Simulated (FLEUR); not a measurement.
**Collinear magnetic orders of SmSbTe with FLEUR**

A self-consistent run ends on one state, which hangs on the start. Several orders of SmSbTe are started in FLEUR and their energies compared.

Calculated with FLEUR MaX-R8.1; PBE with U = 6 eV on Sm f; all-electron FLAPW, Dirac cores, scalar-relativistic bands.

### Step 1. Starting point

It takes space group P4/nmm (No. 129, tetragonal). Conventional cell: a = 4.310 Å, b = 4.310 Å, c = 9.496 Å, α = 90.00°, β = 90.00°, γ = 90.00°. Nearest to Sm lie 5 Te at 3.19 to 3.32 Å and 4 Sb at 3.38 Å. Nearest to Sb lie 4 Sb at 3.05 Å and 4 Sm at 3.38 Å. Te has 5 Sm at 3.19 to 3.32 Å nearest. Farther neighbours and most contacts between anions are not listed.

As a file:

```xyz
6
Lattice="4.3100 0.0000 0.0000 0.0000 4.3100 0.0000 0.0000 0.0000 9.4962" Properties=species:S:1:pos:R:3 pbc="T T T"
Sm    0.0000    2.1550    6.8870
Sm    2.1550    0.0000    2.6092
Sb    0.0000    0.0000    0.0000
Sb    2.1550    2.1550    0.0000
Te    0.0000    2.1550    3.5646
Te    2.1550    0.0000    5.9316
```

The cell comes from a database of computed structures and need not be the stable phase.

### Step 2. Start 1: ferro ++

The parallel start is the test of whether parallel moments hold. The U counters the self-interaction that shrinks the moments of a localised shell.

The file n_mmp_mat seeds the f occupations with whole cubic orbitals by Hund's first rule, so that the U acts from the first pass. inpgen writes inp.xml from crystal.txt; cutoffs, mixing, functional, smearing and local orbitals are then set in the file. The k list default-1 (kpts.xml, not shown) is a Γ-centred 6×6×4 mesh; where the ranks do not divide the number of points, some are split in two of half the weight.

Input file inp.xml:

```
<?xml version="1.0" encoding="UTF-8" standalone="no"?>
<fleurInput fleurInputVersion="0.39">
   <comment>
      SmSbTe
   </comment>
   <calculationSetup>
      <cutoffs Kmax="3.6" Gmax="10.8" GmaxXC="10.8" numbands="0"/>
      <scfLoop itmax="120" minDistance="0.0001" maxIterBroyd="15" imix="Anderson" alpha="0.05" precondParam="0.0" spinf="2.0" sdNocoIR="T"/>
      <coreElectrons ctail="T" frcor="F" kcrel="0" coretail_lmax="0"/>
      <xcFunctional name="pbe" relativisticCorrections="F"/>
      <magnetism jspins="2"/>
      <soc l_soc="F" theta="0.0" phi="0.0" spav="F"/>
      <expertModes spex="0" secvar="F"/>
      <geometryOptimization l_f="F" forcealpha="1.0" forcemix="BFGS" epsdisp="0.00001" epsforce="0.00001"/>
      <ldaU l_linMix="F" mixParam="0.05" spinf="1.0"/>
   </calculationSetup>
   <cell>
      <bzIntegration valenceElectrons="94.0" mode="hist" fermiSmearingEnergy="0.00073499">
         <kPointListSelection listName="default-1"/>
         <xi:include xmlns:xi="http://www.w3.org/2001/XInclude" href="kpts.xml"> </xi:include>
      </bzIntegration>
      <xi:include xmlns:xi="http://www.w3.org/2001/XInclude" href="sym.xml"> </xi:include>
      <bulkLattice scale="1.0">
         <bravaisMatrix>
            <row-1>    8.1447380029584533     0.0000000000000000     0.0000000000000000</row-1>
            <row-2>    0.0000000000000000     8.1447380029584533     0.0000000000000000</row-2>
            <row-3>    0.0000000000000000     0.0000000000000000    17.9451819054452528</row-3>
         </bravaisMatrix>
      </bulkLattice>
   </cell>
   <atomSpecies>
      <species name="Samarium (5.001" element="Sm" atomicNumber="62">
         <mtSphere radius="2.8" gridPoints="925" logIncrement="0.014"/>
         <atomicCutoffs lmax="10" lnonsphr="8"/>
         <electronConfig flipSpins="F">
            <coreConfig>(1s1/2) (2s1/2) (2p1/2) (2p3/2) (3s1/2) (3p1/2) (3p3/2) (4s1/2) (3d3/2) (3d5/2) (4p1/2) (4p3/2) (4d3/2) (4d5/2)</coreConfig>
            <valenceConfig>(5s1/2) (5p1/2) (5p3/2) (6s1/2) (4f5/2) (4f7/2)</valenceConfig>
            <stateOccupation state="(4f5/2)" spinUp="2.0719285714286" spinDown="0.4995"/>
            <stateOccupation state="(4f7/2)" spinUp="3.4285714285714" spinDown="0.0"/>
         </electronConfig>
         <energyParameters s="6" p="6" d="5" f="4"/>
         <ldaU l="3" U="6.0" J="0.0" l_amf="F"/>
         <lo type="SCLO" l="0" n="5" eDeriv="0"/>
         <lo type="SCLO" l="1" n="5" eDeriv="0"/>
      </species>
      <species name="Antimony (Sb)" element="Sb" atomicNumber="51">
         <mtSphere radius="2.8" gridPoints="925" logIncrement="0.014"/>
         <atomicCutoffs lmax="10" lnonsphr="8"/>
         <electronConfig flipSpins="F">
            <coreConfig>(1s1/2) (2s1/2) (2p1/2) (2p3/2) (3s1/2) (3p1/2) (3p3/2) (4s1/2) (3d3/2) (3d5/2) (4p1/2) (4p3/2)</coreConfig>
            <valenceConfig>(5s1/2) (4d3/2) (4d5/2) (5p1/2) (5p3/2)</valenceConfig>
            <stateOccupation state="(5p1/2)" spinUp="0.500000" spinDown="0.500000"/>
            <stateOccupation state="(5p3/2)" spinUp="1.000000" spinDown="1.000000"/>
         </electronConfig>
         <energyParameters s="5" p="5" d="5" f="4"/>
         <lo type="SCLO" l="2" n="4" eDeriv="0"/>
      </species>
      <species name="Tellurium (Te)" element="Te" atomicNumber="52">
         <mtSphere radius="2.8" gridPoints="925" logIncrement="0.014"/>
         <atomicCutoffs lmax="10" lnonsphr="8"/>
         <electronConfig flipSpins="F">
            <coreConfig>(1s1/2) (2s1/2) (2p1/2) (2p3/2) (3s1/2) (3p1/2) (3p3/2) (4s1/2) (3d3/2) (3d5/2) (4p1/2) (4p3/2)</coreConfig>
            <valenceConfig>(5s1/2) (4d3/2) (4d5/2) (5p1/2) (5p3/2)</valenceConfig>
            <stateOccupation state="(5p1/2)" spinUp="0.666667" spinDown="0.666667"/>
            <stateOccupation state="(5p3/2)" spinUp="1.333333" spinDown="1.333333"/>
         </electronConfig>
         <energyParameters s="5" p="5" d="5" f="4"/>
         <lo type="SCLO" l="2" n="4" eDeriv="0"/>
      </species>
   </atomSpecies>
   <atomGroups>
      <atomGroup species="Samarium (5.001">
         <relPos label="                   1">-1.000/4.000 1.000/4.000 -.2747641500</relPos>
         <relPos label="                   2">1.000/4.000 -1.000/4.000 .2747641500</relPos>
         <force calculate="T" relaxXYZ="TTT"/>
      </atomGroup>
      <atomGroup species="Antimony (Sb)">
         <relPos label="                   3">-1.000/4.000 -1.000/4.000 .0000000000</relPos>
         <relPos label="                   4">1.000/4.000 1.000/4.000 .0000000000</relPos>
         <force calculate="T" relaxXYZ="TTT"/>
      </atomGroup>
      <atomGroup species="Tellurium (Te)">
         <relPos label="                   5">-1.000/4.000 1.000/4.000 .3753669400</relPos>
         <relPos label="                   6">1.000/4.000 -1.000/4.000 -.3753669400</relPos>
         <force calculate="T" relaxXYZ="TTT"/>
      </atomGroup>
   </atomGroups>
   <output dos="F" band="F" slice="F">
      <bandDOS minEnergy="-.5*Htr" maxEnergy="0.5*Htr" sigma="0.015" storeEVData="T"/>
      <plotting iplot="0" polar="F">
         <plot TwoD="T" vec1="  1.0  0.0  0.0" vec2="  0.0  1.0  0.0" vec3="  0.0  0.0  1.0" zero="  0.0  0.0  0.0" file="plot"/>
      </plotting>
      <moessbauerParams electricFieldGradient="F" isomerShift="F" coreHyperfine="F" valenceHyperfine="F"/>
   </output>
</fleurInput>
```

Input file crystal.txt:

```
SmSbTe
&input film=F cartesian=F /
4.31000974000  0.00000000000  0.00000000000
0.00000000000  4.31000974000  0.00000000000
0.00000000000  0.00000000000  9.49618131000
1.8897261246
1.0 1.0 1.0

6
62 0.00000000000  0.50000000000  0.72523585000 : 5.001
62 0.50000000000  0.00000000000  0.27476415000 : 5.001
51 0.00000000000  0.00000000000  0.00000000000
51 0.50000000000  0.50000000000  0.00000000000
52 0.00000000000  0.50000000000  0.37536694000
52 0.50000000000  0.00000000000  0.62463306000

&kpt div1=6 div2=6 div3=4 gamma=T /
```

Run with:

```console
OMP_NUM_THREADS=1 inpgen -f crystal.txt > inpgen.log  # inp.xml is then edited as shown
OMP_NUM_THREADS=1 mpirun -n 4 fleur_MPI > fleur.log
```

Output:

```text
Welcome to FLEUR        (www.flapw.de)
      MaX-Release 8.1          (www.max-centre.eu)

 ========== k-point set info ==========
 Selected k-point list: default-1
 k-point list type: mesh
 0 x 0 x 0
 Number of k points: 32

 ------------Calculation Setup---------------------------
 Number of MPI-tasks      :            4
 Number of PE/node        :            4
 Number of OMP-threads    :            1
 k-points in parallel     :            4
 pe's per k-point         :            1
 No of k-point loops      :            8
 Eigenvalue solver        :       lapack
 Number of basis functions:         1024
 Approximate size of matrices (H+S) per k-point:         0.016 GB
 --------------------------------------------------------
 Iteration:     1   Distance:      26.86518428 me/bohr^3
 Iteration:     2   Distance:      24.73434083 me/bohr^3
 Iteration:     3   Distance:      17.14056751 me/bohr^3
 Iteration:     4   Distance:      41.70753491 me/bohr^3
 Iteration:     5   Distance:      40.32396858 me/bohr^3
 Invalid elements in DFT+U matrix after mixing:
 Reset of history
 Iteration:     6   Distance:      40.83800930 me/bohr^3
 Iteration:     7   Distance:      13.18480908 me/bohr^3
 Iteration:     8   Distance:      12.21115903 me/bohr^3
 Iteration:     9   Distance:      37.54069815 me/bohr^3
 Iteration:    10   Distance:      13.26057757 me/bohr^3
[... 26 iterations left out ...]
 Iteration:    37   Distance:       0.00696623 me/bohr^3
 Iteration:    38   Distance:       0.00613196 me/bohr^3
 Iteration:    39   Distance:       0.00336618 me/bohr^3
 Iteration:    40   Distance:       0.00326388 me/bohr^3
 Iteration:    41   Distance:       0.00921124 me/bohr^3
 Iteration:    42   Distance:       0.00548646 me/bohr^3
 Iteration:    43   Distance:       0.00490790 me/bohr^3
 Iteration:    44   Distance:       0.00124116 me/bohr^3
 Iteration:    45   Distance:       0.00019224 me/bohr^3
 Iteration:    46   Distance:       0.00006449 me/bohr^3

 ********************************************************************
 Run finished successfully
 Stop message:
   all done
 ********************************************************************

--- out.xml (last complete iteration) ---
<iteration numberForCurrentRun="   46" overallNumber="   46">
         [... left out ...]
         <bandgap value="0.0010423953" units="eV"/>
         <sumValenceSingleParticleEnergies value="-41.5410172451" units="Htr"/>
         <FermiEnergy value="0.2901859252" units="Htr"/>
         <valenceDensity>
            <mtCharges spin="1">
               <mtCharge atomType="1" total="9.4937732" s="1.0541362" p="2.9534219" d="0.4156272" f="5.0684593"/>
               <mtCharge atomType="2" total="6.7705728" s="0.7577938" p="0.9618799" d="5.0374925" f="0.0111287"/>
               <mtCharge atomType="3" total="7.2846244" s="0.8138795" p="1.4442120" d="5.0190072" f="0.0059251"/>
            </mtCharges>
            <mtCharges spin="2">
               <mtCharge atomType="1" total="4.3559981" s="1.0470467" p="2.9341898" d="0.3378469" f="0.0347233"/>
               <mtCharge atomType="2" total="6.8091681" s="0.7609216" p="0.9976539" d="5.0372907" f="0.0110542"/>
               <mtCharge atomType="3" total="7.3523678" s="0.8168607" p="1.5121625" d="5.0167762" f="0.0052833"/>
            </mtCharges>
            <spinDependentCharge spin="1" total="52.0628460" interstitial="4.9649052" mtSpheres="47.0979408"/>
            <spinDependentCharge spin="2" total="41.9371540" interstitial="4.9020860" mtSpheres="37.0350679"/>
            <totalCharge value="94.0000000000"/>
         </valenceDensity>
         [... left out ...]
         <allElectronCharges>
            <spinDependentCharge spin="1" total="170.0628460" interstitial="4.9653295" mtSpheres="165.0975165"/>
            <spinDependentCharge spin="2" total="159.9371539" interstitial="4.9025151" mtSpheres="155.0346388"/>
            <totalCharge value="329.9999999382"/>
         </allElectronCharges>
         <magneticMomentsInMTSpheres units="muBohr">
            <globalMagMoment atomType="1" vec="0.00000   0.00000   5.13778"/>
            <localMagMoment atomType="1" vec="0.00000   0.00000   5.13778"/>
            <globalMagMoment atomType="2" vec="0.00000   0.00000  -0.03860"/>
            <localMagMoment atomType="2" vec="0.00000   0.00000  -0.03860"/>
            <globalMagMoment atomType="3" vec="0.00000   0.00000  -0.06774"/>
            <localMagMoment atomType="3" vec="0.00000   0.00000  -0.06774"/>
         </magneticMomentsInMTSpheres>
         <moessbauerParams unitsHFF="kG" unitsIS="e/bohr^3" unitsEFG="Htr/bohr^2">
         </moessbauerParams>
         <totalEnergy value="   -47430.7874947220" units="Htr">
            <sumOfEigenvalues value="   -28956.8244941950">
               <coreElectrons value="-28915.2834769499"/>
               <valenceElectrons value="-41.5410172451"/>
            </sumOfEigenvalues>
            <densityCoulombPotentialIntegral value="-78122.1647967760"/>
            <densityEffectivePotentialIntegral value="-79646.2161763421"/>
            <chargeDenXCDenIntegral value="-1167.0732834243"/>
            <FockExchangeEnergyValence value="0.0000000000"/>
            <FockExchangeEnergyCore value="0.0000000000"/>
            <atomTypeDependentContributions atomType="1">
               <electronNucleiInteractionDifferentMTs value="25526.1308736288"/>
               <MadelungTerm value="-62.0451800770"/>
            </atomTypeDependentContributions>
            <atomTypeDependentContributions atomType="2">
               <electronNucleiInteractionDifferentMTs value="15726.8701693313"/>
               <MadelungTerm value="-40.7536391770"/>
            </atomTypeDependentContributions>
            <atomTypeDependentContributions atomType="3">
               <electronNucleiInteractionDifferentMTs value="16495.0525192051"/>
               <MadelungTerm value="-42.2613371609"/>
            </atomTypeDependentContributions>
            <dftUCorrection value="-1.0902235232"/>
            <tkbTimesEntropy value="0.0003559702"/>
            <freeEnergy value="-47430.7878506922"/>
            <extrapolationTo0K value="-47430.7876727071"/>
         </totalEnergy>
         <ldaUDensityMatrix>
            <densityMatrixFor spin="1" atomType="1" uIndex="1" l="3" U="6.00000000" J="0.00000000">
               (+0.66732,+0.00000) (+0.00000,+0.00000) (+0.00000,+0.00000) (+0.00000,+0.00000) (-0.44950,+0.00000) (+0.00000,+0.00000) (+0.00000,+0.00000)
               (+0.00000,+0.00000) (+0.99341,+0.00000) (+0.00000,+0.00000) (+0.00000,+0.00000) (+0.00000,+0.00000) (+0.00026,+0.00000) (+0.00000,+0.00000)
               (+0.00000,+0.00000) (+0.00000,+0.00000) (+0.37645,+0.00000) (+0.00000,+0.00000) (+0.00000,+0.00000) (+0.00000,+0.00000) (-0.44950,+0.00000)
               (+0.00000,+0.00000) (+0.00000,+0.00000) (+0.00000,+0.00000) (+0.99410,+0.00000) (+0.00000,+0.00000) (+0.00000,+0.00000) (+0.00000,+0.00000)
               (-0.44950,+0.00000) (+0.00000,+0.00000) (+0.00000,+0.00000) (+0.00000,+0.00000) (+0.37645,+0.00000) (+0.00000,+0.00000) (+0.00000,+0.00000)
               (+0.00000,+0.00000) (+0.00026,+0.00000) (+0.00000,+0.00000) (+0.00000,+0.00000) (+0.00000,+0.00000) (+0.99341,+0.00000) (+0.00000,+0.00000)
               (+0.00000,+0.00000) (+0.00000,+0.00000) (-0.44950,+0.00000) (+0.00000,+0.00000) (+0.00000,+0.00000) (+0.00000,+0.00000) (+0.66732,+0.00000)
            </densityMatrixFor>
            <densityMatrixFor spin="2" atomType="1" uIndex="1" l="3" U="6.00000000" J="0.00000000">
               (+0.00514,+0.00000) (+0.00000,+0.00000) (+0.00000,+0.00000) (+0.00000,+0.00000) (-0.00212,+0.00000) (+0.00000,+0.00000) (+0.00000,+0.00000)
               (+0.00000,+0.00000) (+0.00427,+0.00000) (+0.00000,+0.00000) (+0.00000,+0.00000) (+0.00000,+0.00000) (-0.00023,+0.00000) (+0.00000,+0.00000)
               (+0.00000,+0.00000) (+0.00000,+0.00000) (+0.00520,+0.00000) (+0.00000,+0.00000) (+0.00000,+0.00000) (+0.00000,+0.00000) (-0.00212,+0.00000)
               (+0.00000,+0.00000) (+0.00000,+0.00000) (+0.00000,+0.00000) (+0.00551,+0.00000) (+0.00000,+0.00000) (+0.00000,+0.00000) (+0.00000,+0.00000)
               (-0.00212,+0.00000) (+0.00000,+0.00000) (+0.00000,+0.00000) (+0.00000,+0.00000) (+0.00520,+0.00000) (+0.00000,+0.00000) (+0.00000,+0.00000)
               (+0.00000,+0.00000) (-0.00023,+0.00000) (+0.00000,+0.00000) (+0.00000,+0.00000) (+0.00000,+0.00000) (+0.00427,+0.00000) (+0.00000,+0.00000)
               (+0.00000,+0.00000) (+0.00000,+0.00000) (-0.00212,+0.00000) (+0.00000,+0.00000) (+0.00000,+0.00000) (+0.00000,+0.00000) (+0.00514,+0.00000)
            </densityMatrixFor>
         </ldaUDensityMatrix>
         <ldaUDensityMatrixConvergence>
            <distance spin="1" distance="0.000004"/>
            <distance spin="2" distance="0.000001"/>
         </ldaUDensityMatrixConvergence>
         <densityConvergence units="me/bohr^3">
            <chargeDensity spin="1" distance="0.0000439257"/>
            <chargeDensity spin="2" distance="0.0000287601"/>
            <overallChargeDensity distance="0.0000644934"/>
            <spinDensity distance="0.0000367944"/>
         </densityConvergence>
      </iteration>
```

Run time: 7.8 min. Hardware: 4 MPI ranks of Arm Neoverse V1, shared host; peak memory 0.49 GiB; 31 min of CPU time.

Spin moment in the muffin-tin sphere by atom:

```
atom  spin moment in the muffin-tin sphere (μB)
 Sm1                                       5.14
 Sm2                                       5.14
 Sb3                                      -0.04
 Sb4                                      -0.04
 Te5                                      -0.07
 Te6                                      -0.07
```

Read from the output:

| Item | Value |
| --- | --- |
| free energy | -1290657.4882 eV |
| program's band gap on this mesh (in a metal only a level spacing) | 0.001042 eV |
| magnetization | 10.13 μB |
| final state | ferromagnetic, with opposed induced moments |

After 46 cycles the largest moment stands at 5.14 μB.

(Part 1 of 3 ends here.)

[Logs and program files are shortened in this print: banners, set-up blocks, solver, clock and traceback lines can be left out without a mark of their own.]

[Logs are printed without paths, hosts, clocks, repeated set-up lines and the standing remarks that a program may print on its own settings, such as how far it seeks lower states.]

[Hosts, paths, dates, database ids (printed as entryN), source tags and the programs' standing remarks are cut or masked in the printed files.]

[Where a cell is said to come from a database of computed structures, the database is the Materials Project.]
